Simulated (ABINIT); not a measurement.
# NaH: shift of the fundamental gap against temperature, fitted and tested on a withheld row

System: NaH, 1 Na and 1 H in the cell, space group Fm-3m. Cell as run: a = 3.390, b = 3.390, c = 3.390 Å, angles 60.0, 60.0, 60.0°, 2 atoms. From the study “Zero-point renormalisation of the gap of NaH by perturbation theory”.

Method: DFT PBEsol, scalar-relativistic, plane waves, PseudoDojo norm-conserving pseudopotentials (ABINIT 10.8.3). Settings shared by all rows: cutoff 44 Ha, 32×32×32 k-mesh, fixed occupations, 4×4×4 q-mesh, fine mesh 32×32×32, 15 bands, sternheimer 1, zcut 0.01 eV, froehlich correction on. The Fröhlich pole makes the plain sum converge as a + b/N at large N. The last two meshes, N = 24 and 32, extrapolate to a = -562 meV, against -559 meV with the analytic term on the densest mesh; coarser meshes do not yet follow the law. Without the analytic Fröhlich term at the zone centre the densest mesh gives -484 meV against -559 meV with it. The difference is the size of the analytic term on this mesh.

Non-adiabatic Allen-Heine-Cardona theory, fixed cell.

The table, with one value held back:

```csv
temperature (K),shift of the fundamental gap (meV)
0,-559
100,-566
200,-589
300,-623
400,-670
500,-723
600,-784
700,?
800,-916
```

Q: Fit the rows given and predict the shift of the fundamental gap at temperature = 700 K.

**Law.** In a one-oscillator model the gap shift follows the Bose–Einstein number n = 1/(exp(Θ/T) − 1). A scan over Θ on the fitted rows gives the least misfit at Θ = 660 K, and the rest is a straight line in n. In symbols, ΔE = c0 + c1 n, with shift of the fundamental gap in meV.

**Fit.** Least squares on 8 rows: the means are 0.255692 for n and -678.75 for the value; the sums about the means are Sxx = 0.540854 and Sxy = -241.106. So c1 = Sxy/Sxx = -445.79 and c0 = -678.75 − c1 × 0.255692 = -564.77.

```csv
temperature (K),n,computed,fit,computed − fit
0,0,-559,-564.8,5.8
100,0.0013622,-566,-565.4,-0.6
200,0.038296,-589,-581.8,-7.2
300,0.12461,-623,-620.3,-2.7
400,0.2377,-670,-670.7,0.7
500,0.36451,-723,-727.3,4.3
600,0.49896,-784,-787.2,3.2
800,0.7801,-916,-912.5,-3.5
```

An adiabatic single oscillator would have c0 = c1/2 = -223 meV; the fit has c0 = -565 meV. The two need not agree: several modes take part, and in a polar crystal a non-adiabatic part adds to the shift at all temperatures.

**Prediction.** At temperature = 700 K, n = 0.63804, so the law predicts -849.2 meV. The computed value is -848 meV, 1.2 above the prediction (0.1 % of it). The row lies between fitted rows, so this is an interpolation. The miss is smaller than the rms residual of the fit, 4.1.

Wall times in the study that this comes from, which may hold more runs than are used here (ABINIT, PBEsol, NaH, 2 atoms, cutoff 44 Ha, q-mesh 4×4×4), all on 4 MPI ranks of Intel Xeon at 2.70GHz, shared host:

| run | k-mesh | dense mesh | wall time |
| --- | --- | --- | --- |
| phonons and first-order potentials by linear response | 8×8×8 | – | 29 min |
| electron-phonon self-energy | 32×32×32 | 32×32×32 | 7.8 min |

Each time is that of one step. Some steps read the files of earlier runs, which need not all be listed here.

[Launcher and loader lines and one remark on files are left out of these logs.]

[Logs are printed without paths, hosts, clocks, repeated set-up lines and the standing remarks that a program may print on its own settings, such as how far it seeks lower states.]

[Hosts, paths, dates, database ids (printed as entryN), source tags and the programs' standing remarks are cut or masked in the printed files.]
